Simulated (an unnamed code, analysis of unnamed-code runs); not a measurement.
# Charge state +1 of Si_Al in Al2O3 (R-3c)

How does the lattice of Al2O3 (R-3c) respond to Si_Al at charge +1, and which states lie at the filling edge? The model is a cell of 80 host atoms with 1 Al taken out and 1 Si put in.

Main program and level: unnamed code; plane-wave PAW DFT, PBE; relaxation and single points of a defect supercell at fixed charge in a uniform background.

## 1. Starting point

The cell holds 80 atoms: 31 Al, 1 Si and 48 O. Cell: a = 10.361 Å, b = 10.361 Å, c = 10.361 Å, α = 55.3°, β = 55.3°, γ = 55.3°. It derives from Al2O3 (space group R-3c). Nearest the centre at fractional (0.426, 0.426, 0.426): Si2 at 0.00 Å, O49 at 1.87 Å, O26 at 1.87 Å, O20 at 1.87 Å, O18 at 1.99 Å, O25 at 1.99 Å, O47 at 1.99 Å, Al1 at 2.68 Å. The cell carries charge +1.

Coordinates:

```xyz
80
Lattice="4.8079 2.7758 8.7484 -4.8079 2.7758 8.7484 0.0000 -5.5517 8.7484" Properties=species:S:1:pos:R:3 pbc="T T T"
Al    0.0000    0.0000    8.5020
Si    0.0000    0.0000   11.1819
Al    0.0000    0.0000    1.9407
Al    0.0000    0.0000    4.6206
O     0.9320   -1.3879    5.4678
O     1.6680    0.1132    7.6549
O    -1.6680   -0.1132    5.4678
O     0.7360    1.5011    5.4678
O    -0.7360   -1.5011    7.6549
O    -0.9320    1.3879    7.6549
Al    0.0000   -2.7758   12.8762
Al    0.0000   -2.7758   15.5562
Al    0.0000   -2.7758    6.3149
Al    0.0000   -2.7758    8.9948
O     0.9320   -4.1637    9.8420
O     1.6680   -2.6626   12.0291
O    -1.6680   -2.8890    9.8420
O     0.7360   -1.2747    9.8420
O    -0.7360   -4.2769   12.0291
O    -0.9320   -1.3879   12.0291
Al   -2.4039    1.3879   12.8762
Al   -2.4039    1.3879   15.5562
Al   -2.4039    1.3879    6.3149
Al   -2.4039    1.3879    8.9948
O    -1.4719    0.0000    9.8420
O    -0.7360    1.5011   12.0291
O    -4.0719    1.2747    9.8420
O    -1.6680    2.8890    9.8420
O    -3.1399   -0.1132   12.0291
O    -3.3360    2.7758   12.0291
Al   -2.4039   -1.3879   17.2504
Al   -2.4039   -1.3879   19.9304
Al   -2.4039   -1.3879   10.6891
Al   -2.4039   -1.3879   13.3691
O    -1.4719   -2.7758   14.2162
O    -0.7360   -1.2747   16.4033
O    -4.0719   -1.5011   14.2162
O    -1.6680    0.1132   14.2162
O    -3.1399   -2.8890   16.4033
O    -3.3360    0.0000   16.4033
Al    2.4039    1.3879   12.8762
Al    2.4039    1.3879   15.5562
Al    2.4039    1.3879    6.3149
Al    2.4039    1.3879    8.9948
O     3.3360    0.0000    9.8420
O     4.0719    1.5011   12.0291
O     0.7360    1.2747    9.8420
O     3.1399    2.8890    9.8420
O     1.6680   -0.1132   12.0291
O     1.4719    2.7758   12.0291
Al    2.4039   -1.3879   17.2504
Al    2.4039   -1.3879   19.9304
Al    2.4039   -1.3879   10.6891
Al    2.4039   -1.3879   13.3691
O     3.3360   -2.7758   14.2162
O     4.0719   -1.2747   16.4033
O     0.7360   -1.5011   14.2162
O     3.1399    0.1132   14.2162
O     1.6680   -2.8890   16.4033
O     1.4719    0.0000   16.4033
Al    0.0000    2.7758   17.2504
Al    0.0000    2.7758   19.9304
Al    0.0000    2.7758   10.6891
Al    0.0000    2.7758   13.3691
O     0.9320    1.3879   14.2162
O     1.6680    2.8890   16.4033
O    -1.6680    2.6626   14.2162
O     0.7360    4.2769   14.2162
O    -0.7360    1.2747   16.4033
O    -0.9320    4.1637   16.4033
Al    0.0000    0.0000   21.6246
Al    0.0000    0.0000   24.3046
Al    0.0000    0.0000   15.0633
Al    0.0000    0.0000   17.7433
O     0.9320   -1.3879   18.5904
O     1.6680    0.1132   20.7775
O    -1.6680   -0.1132   18.5904
O     0.7360    1.5011   18.5904
O    -0.7360   -1.5011   20.7775
O    -0.9320    1.3879   20.7775
```

The host's dielectric constants go in as inputs: (3.29, 3.29, 3.26) for the electrons alone, (9.66, 9.66, 11.75) with the ions, from a response run on this crystal (DFPT, PBEsol) at that run's own cell.

The cell's shortest repeat is 9.6 Å.

## 2. Relaxation, PBE

Each atom starts 0.05 Å or so off its site in a random direction: a symmetric start keeps its symmetry, and would miss off-centre moves and Jahn–Teller distortions. Forces are taken at the zone centre alone. The cell holds 1 electron fewer than the neutral one, with a uniform background that keeps it neutral on the whole.

File qp1.relax_smeared/input.yaml:

```yaml
crystal:
  lattice:
    - [2.40394176, 1.38791642, 4.3742071]
    - [-2.40394176, 1.38791642, 4.3742071]
    - [0.0, -2.77583285, 4.3742071]
  atoms:
    - { symbol: Al, position: [0.64788771, 0.64788771, 0.64788771] }
    - { symbol: Al, position: [0.85211229, 0.85211229, 0.85211229] }
    - { symbol: Al, position: [0.14788771, 0.14788771, 0.14788771] }
    - { symbol: Al, position: [0.35211229, 0.35211229, 0.35211229] }
    - { symbol: O, position: [0.44385086, 0.05614914, 0.75] }
    - { symbol: O, position: [0.94385086, 0.25, 0.55614914] }
    - { symbol: O, position: [0.05614914, 0.75, 0.44385086] }
    - { symbol: O, position: [0.75, 0.44385086, 0.05614914] }
    - { symbol: O, position: [0.25, 0.55614914, 0.94385086] }
    - { symbol: O, position: [0.55614914, 0.94385086, 0.25] }
  supercell: [2, 2, 2]
  defects: [{ substitution: { at: 1, symbol: Si } }]
total_charge: 1
basis:
  ecutwfc: 420
  xc_grid: 2
hamiltonian:
  xc: pbe
  pseudopotentials: { kind: paw, paw: { folder: soft_1 } }
kpoints:
  mp_grid: { grid: [1, 1, 1] }
scf:
  occupations: { method: fermi_dirac, width: 0.01 }
  max_iter: 100
output:
  forces: true
  charged_corrections: { epsilon: [3.29, 3.29, 3.26], static_epsilon: [9.66, 9.66, 11.75] }
relax:
  f_tol: 0.01
  max_steps: 80
  random_displacement: { amplitude: 0.05, seed: 5254 }
checkpoint:
  write: "../qp1.relax_smeared.run"
  compress: false
  write_wavefunctions: true
  write_every: 100000
```

On the command line:

```
dft run input.yaml --threads 4 --pin off --max-ram 11304MiB --backend cpu --events-out ev --progress --plain --runs-dir out
```

Numbers of over 12 decimals in the logs are rounded to 6 here.

Log:

```text
[... repeated set-up lines and file paths are left out, and long positions are rounded to six places ...]
Engine: dft, aarch64-unknown-linux-gnu
Pseudopotentials: kind: paw
Pseudopotential: Al, paw, valence charge 3, recommended cutoff 420 eV (normal), soft_1/Al.paw
Pseudopotential: Si, paw, valence charge 4, recommended cutoff 420 eV (normal), soft_1/Si.paw
Pseudopotential: O, paw, valence charge 6, recommended cutoff 420 eV (normal), soft_1/O.paw
Functional definition: PBE
  parameter kappa = 0.804
  parameter beta = 0.066725
  exchange = pbe_x(kappa = kappa, mu = beta*pi^2/3)
  correlation = pbe_c(beta = beta)
Crystal: 80 atoms, lattice volume = 700.532 Å³
Basis set: ecut = 420 eV, 13721 PW (Γ), exchange–correlation on 144×144×144 points (8 copies of the dense FFT grid, shifted against one another)
Bands: 272, of which v1, the nominal top of the filled ones, is band 192 counted from 1 (191 counted from 0)
Symmetry: 1 space group operations
k-points: 1
Non-local potential: Al, projectors of the file, l = 0: 2, l = 1: 2, l = 2: 1
Non-local potential: Si, projectors of the file, l = 0: 2, l = 1: 2, l = 2: 1
Non-local potential: O, projectors of the file, l = 0: 2, l = 1: 2, l = 2: 1
PAW form: soft (Blöchl's): semilocal exchange-correlation on the pseudo side does not see the compensation charge
PAW one-centre angular grid: Al, 110 points (default); XC on 64 Gauss nodes
PAW one-centre angular grid: Si, 110 points (default); XC on 64 Gauss nodes
PAW one-centre angular grid: O, 110 points (default); XC on 64 Gauss nodes
Initial density: superposition of atomic densities (chi_scale 0.1, normalization cell, long waves kept (reshape's long-wave potential 0.05 eV rms))
Initial wavefunctions: pseudopotential atomic-orbital guess
Functional: x = pbe(κ = 0.804, μ = 0.219515), c = pbe(β = 0.066725)
SCF iter   1: F=—  HF=-44692.943515 eV  |F-HF|=—  |Δ(HF+E_count)|=         —  Δρ=1.34e-1  dr2=1.21e2  ethr=3.10e-3  ⟨swp⟩=6.0  Hψ=1159  notcnv=0  defer=39
preconditioner: auto → Resta (q_TF=auto, 2.468 Å⁻¹)  ε∞=3.3  [insulator: Δε(μ)=6.353 eV  Ē_g=18.075 eV  σ=0.010 eV  W_gap=1.00  n_scr=174 (ndim 8)  ℏωp=27.5 eV  f_vac=0.000  D(μ)=0.00/eV (n_scr^D=0)  ε∞_Penn≈3.3]
SCF iter   2: F=—  HF=-44661.387920 eV  |F-HF|=—  |Δ(HF+E_count)|=    3.16e1  Δρ=4.39e-2  dr2=6.75e0  ethr=3.10e-3  ⟨swp⟩=3.0  Hψ=517  notcnv=0  defer=74
SCF iter   3: F=—  HF=-44660.513337 eV  |F-HF|=—  |Δ(HF+E_count)|=   8.75e-1  Δρ=2.26e-2  dr2=2.06e0  ethr=1.76e-3  ⟨swp⟩=2.0  Hψ=319  notcnv=0  defer=74
SCF iter   4: F=—  HF=-44660.459776 eV  |F-HF|=—  |Δ(HF+E_count)|=   5.36e-2  Δρ=1.85e-3  dr2=1.44e-2  ethr=5.36e-4  ⟨swp⟩=4.0  Hψ=400  notcnv=0  defer=74
SCF iter   5: F=—  HF=-44660.472723 eV  |F-HF|=—  |Δ(HF+E_count)|=   1.29e-2  Δρ=1.17e-3  dr2=6.72e-3  ethr=3.74e-6  ⟨swp⟩=2.0  Hψ=506  notcnv=0  defer=75
SCF iter   6: F=—  HF=-44660.472454 eV  |F-HF|=—  |Δ(HF+E_count)|=   2.68e-4  Δρ=2.55e-4  dr2=4.05e-4  ethr=1.75e-6  ⟨swp⟩=3.0  Hψ=389  notcnv=0  defer=75
SCF iter   7: F=—  HF=-44660.473350 eV  |F-HF|=—  |Δ(HF+E_count)|=   8.96e-4  Δρ=8.09e-5  dr2=4.22e-5  ethr=1.05e-7  ⟨swp⟩=2.0  Hψ=389  notcnv=0  defer=75
SCF iter   8: F=—  HF=-44660.473372 eV  |F-HF|=—  |Δ(HF+E_count)|=   2.19e-5  Δρ=5.83e-5  dr2=1.70e-5  ethr=1.10e-8  ⟨swp⟩=2.0  Hψ=389  notcnv=0  defer=75
SCF iter   9: F=-44660.473370 eV  HF=-44660.473370 eV  |F-HF|=9.03e-8  |Δ(HF+E_count)|=   2.53e-6  Δρ=7.09e-6  dr2=2.39e-7  ethr=6.51e-10  ⟨swp⟩=3.0  Hψ=858  notcnv=0
SCF 1 converged in 9 iterations: F = -44660.473370 eV  dr2 = 2.39e-7
  greatest PAW one-centre occupation: 0.861 electrons in one spin orbital (limit 2), on the O atom at site 17 (counted from 0), in its partial waves of l = 0
relax step   1: F+E_penalty+E_count = -44660.47336963 eV  Δ(F+E_penalty+E_count) = +0.000e0 eV  max|allowed force component| = 3.174e0 eV/Å  Δτ_max = 0.0000 Å  (9 SCF iters, dr2 threshold 2.50e-6 eV, accepted)
[... the SCF cycles and remarks between the steps are left out from here to the last step ...]
relax step   2: F+E_penalty+E_count = -44662.39827484 eV  Δ(F+E_penalty+E_count) = -1.925e0 eV  max|allowed force component| = 1.878e0 eV/Å  Δτ_max = 0.0666 Å  (5 SCF iters, dr2 threshold 1.00e-4 eV, accepted)
relax step   3: F+E_penalty+E_count = -44663.59215185 eV  Δ(F+E_penalty+E_count) = -1.194e0 eV  max|allowed force component| = 3.184e-1 eV/Å  Δτ_max = 0.0935 Å  (6 SCF iters, dr2 threshold 1.00e-4 eV, accepted)
relax step   4: F+E_penalty+E_count = -44663.60592213 eV  Δ(F+E_penalty+E_count) = -1.377e-2 eV  max|allowed force component| = 7.077e-2 eV/Å  Δτ_max = 0.0226 Å  (5 SCF iters, dr2 threshold 6.34e-6 eV, accepted)
relax step   5: F+E_penalty+E_count = -44663.60684426 eV  Δ(F+E_penalty+E_count) = -9.221e-4 eV  max|allowed force component| = 3.858e-3 eV/Å  Δτ_max = 0.0057 Å  (5 SCF iters, dr2 threshold 3.13e-7 eV, accepted)
iter 1 solved again at ethr=1.56e-11 eV; its pass at ethr=3.10e-3 eV (dr2=5.98e-8 eV) is discarded
SCF iter   1: F=—  HF=-44663.606856 eV  |F-HF|=—  |Δ(HF+E_count)|=         —  Δρ=3.25e-6  dr2=6.05e-8  ethr=1.56e-11  ⟨swp⟩=1.0  Hψ=755  notcnv=0  defer=76
SCF iter   2: F=-44663.606844 eV  HF=-44663.606844 eV  |F-HF|=7.93e-10  |Δ(HF+E_count)|=   1.19e-5  Δρ=1.20e-6  dr2=1.16e-8  ethr=1.56e-11  ⟨swp⟩=4.0  Hψ=666  notcnv=0
SCF 6 converged in 2 iterations: F = -44663.606844 eV  dr2 = 1.16e-8
relax step   6: F+E_penalty+E_count = -44663.60684428 eV  Δ(F+E_penalty+E_count) = -2.288e-8 eV  max|allowed force component| = 3.863e-3 eV/Å  Δτ_max = 0.0000 Å  (2 SCF iters, accepted)
NSCF: frozen V_eff on 1 k-points
the band table was solved once a step of the walk had ended and its energy, with any forces and stress, was formed, with the checks that follow a solve (1322 applications of the Hamiltonian). They found nothing against the state; [...]
SCF converged after 2 iterations
Free energy (F): -44663.606844 eV
Harris-Foulkes:  -44663.606844 eV  (|F-HF|=7.93e-10)
Internal energy: -44663.606844 eV  (E = F + TS)
E sigma→0 (E₀):  -44663.606844 eV
Fermi energy:    10.233749 eV
--- Per-component energies (eV) ---
  E_band       = 412.580202
  E_kinetic    = 9092.129322
  E_local      = -15958.608740  (includes V_loc(G=0)·N_el)
  E_nonlocal   = 2807.327627
  E_hartree    = 6064.583467
  E_xc         = -4733.572683
  E_vxc        = -5437.633206  (∫ρ·V_xc dr)
  E_paw        = -22896.726620  (= ΣΔE_a)
  E_vpaw       = -2219.841465  (= ΣTr[D̂ρ^β])
  E_aug_tail   = 0.037936  (compensation charges beyond the density's cutoff)
  E_ewald      = -19038.777152
  E_smearing   = -0.000000  (= −TS)
  E_closure    = -0.000000  (closes the sum)
  E_deformation_potential = 18.142776  (in the stress; not in F)
  Σ components = -44663.606844   (vs F -44663.606844, Δ=0.00e0)
--- Forces (eV/Å), atoms counted from 1 ---
  atom   1  Al    -0.00013230     0.00011225     0.00124538
  atom   2  Si     0.00029394    -0.00038926     0.00081730
  [... 15 atoms left out ...]
  atom  18  O     -0.00098375     0.00142231    -0.00232618
  [... 1 atom left out ...]
  atom  20  O      0.00027090     0.00035315     0.00275690
  [... 4 atoms left out ...]
  atom  25  O      0.00154267     0.00056372    -0.00280843
  atom  26  O     -0.00000003    -0.00009478     0.00302445
  [... 6 atoms left out ...]
  atom  33  Al     0.00111481     0.00078236    -0.00043793
  [... 13 atoms left out ...]
  atom  47  O     -0.00100196    -0.00155419    -0.00299816
  [... 1 atom left out ...]
  atom  49  O      0.00001077    -0.00011899     0.00273784
  [... 13 atoms left out ...]
  atom  63  Al     0.00068936    -0.00154718    -0.00068245
  [... 17 atoms left out ...]
  max |Σ_I F_I| component: 2.37e-6 eV/Å
--- Charged-cell corrections in eV (Makov–Payne, q = +1.000 e, ε = [9.660, 9.660, 11.750]) ---
  F (periodic)     = -44663.606844  (uncorrected; the corrections below are reported, never added to it)
  E_corr1          = +0.227064  (monopole, q²α_M/2ε̄L, of the cell on which ε is isotropic)
  F Makov-Payne    = -44663.379780  (F + E_corr1; no measured alignment; for a localised charge, not one spread in a band: unchecked)
  no potential alignment in this run, which stands beside a crystal: run the host's input off dft write-host-input, and read the two finished runs by dft place-levels (neither reads a slab, a wire or a sheet, whose cell leaves a vacuum)
--- Band table (eV) ---
  k-point 0: bands = ["-11.8337", "-11.1549", "-10.7131", "-10.6254", [... 264 left out ...] "20.1437", "20.1922", "20.1923", "20.2231"]
--- Relaxed structure (6 steps of the walk, 6 accepted, 0 SCFs on fresh bases) ---
  F+E_penalty+E_count = -44663.60684428 eV   max|allowed force component| = 3.863e-3 eV/Å
  atoms:
    - { symbol: Al, position: [0.321778, 0.321077, 0.322009] }
    - { symbol: Si, position: [0.423947, 0.423252, 0.424173] }
    [... 15 atoms left out ...]
    - { symbol: O, position: [0.376195, 0.227488, 0.525253] }
    [... 1 atom left out ...]
    - { symbol: O, position: [0.288216, 0.465425, 0.614208] }
    [... 4 atoms left out ...]
    - { symbol: O, position: [0.228189, 0.524322, 0.376428] }
    - { symbol: O, position: [0.466121, 0.613279, 0.288445] }
    [... 6 atoms left out ...]
    - { symbol: Al, position: [0.071834, 0.574551, 0.575093] }
    [... 13 atoms left out ...]
    - { symbol: O, position: [0.525027, 0.375496, 0.228420] }
    [... 1 atom left out ...]
    - { symbol: O, position: [0.613975, 0.287522, 0.466352] }
    [... 13 atoms left out ...]
    - { symbol: Al, position: [0.575249, 0.574170, 0.072063] }
    [... 17 atoms left out ...]
```

The job ended after 21 s (4 threads of Arm Neoverse V2, shared host; peak memory 0.95 GiB).

The steps of the relaxation:

| step | energy less that of the first step (eV) | largest force component (eV/Å) |
| --- | --- | --- |
| 1 | 0.0000 | 3.1738 |
| 2 | -1.9249 | 1.8781 |
| 3 | -3.1188 | 0.3184 |
| 4 | -3.1326 | 0.0708 |
| 5 | -3.1335 | 0.0039 |
| 6 | -3.1335 | 0.0039 |

The atoms that moved most (Å, from the sites as typed, ahead of the random displacement, the mean shift of all atoms taken out):

| atom | dx | dy | dz | length |
| --- | --- | --- | --- | --- |
| O49 | -0.102 | 0.030 | -0.058 | 0.121 |
| O26 | 0.025 | -0.103 | -0.058 | 0.121 |
| O20 | 0.077 | 0.073 | -0.058 | 0.121 |
| O47 | -0.020 | -0.040 | 0.039 | 0.059 |
| O25 | 0.045 | 0.002 | 0.039 | 0.059 |
| O18 | -0.024 | 0.038 | 0.039 | 0.059 |
| Al1 | 0.000 | 0.000 | -0.057 | 0.057 |
| Si2 | 0.000 | 0.000 | -0.055 | 0.055 |

The largest force component ends at 0.0039 eV/Å, within the tolerance of 0.01 eV/Å. The energy fell by 3.13 eV, counted from the randomly displaced start.

Neighbours of Si2 at the end:

| atom | distance (Å) |
| --- | --- |
| O26 | 1.781 |
| O49 | 1.781 |
| O20 | 1.781 |
| O47 | 1.895 |
| O25 | 1.895 |
| O18 | 1.895 |
| Al1 | 2.681 |
| Al63 | 2.828 |
| Al53 | 2.828 |
| Al33 | 2.828 |

[end of part 1 of 2]

[Logs are printed without paths, hosts, clocks, repeated set-up lines and the standing remarks that a program may print on its own settings, such as how far it seeks lower states.]

[Hosts, paths, dates, database ids (printed as entryN), source tags and the programs' standing remarks are cut or masked in the printed files.]

[A defect's name tells the site on which it was built; relaxed atoms can leave that site.]

[For some hosts the program warned that the k-mesh of the response run may be too coarse for force constants and the static dielectric constant; such warnings are not shown here.]
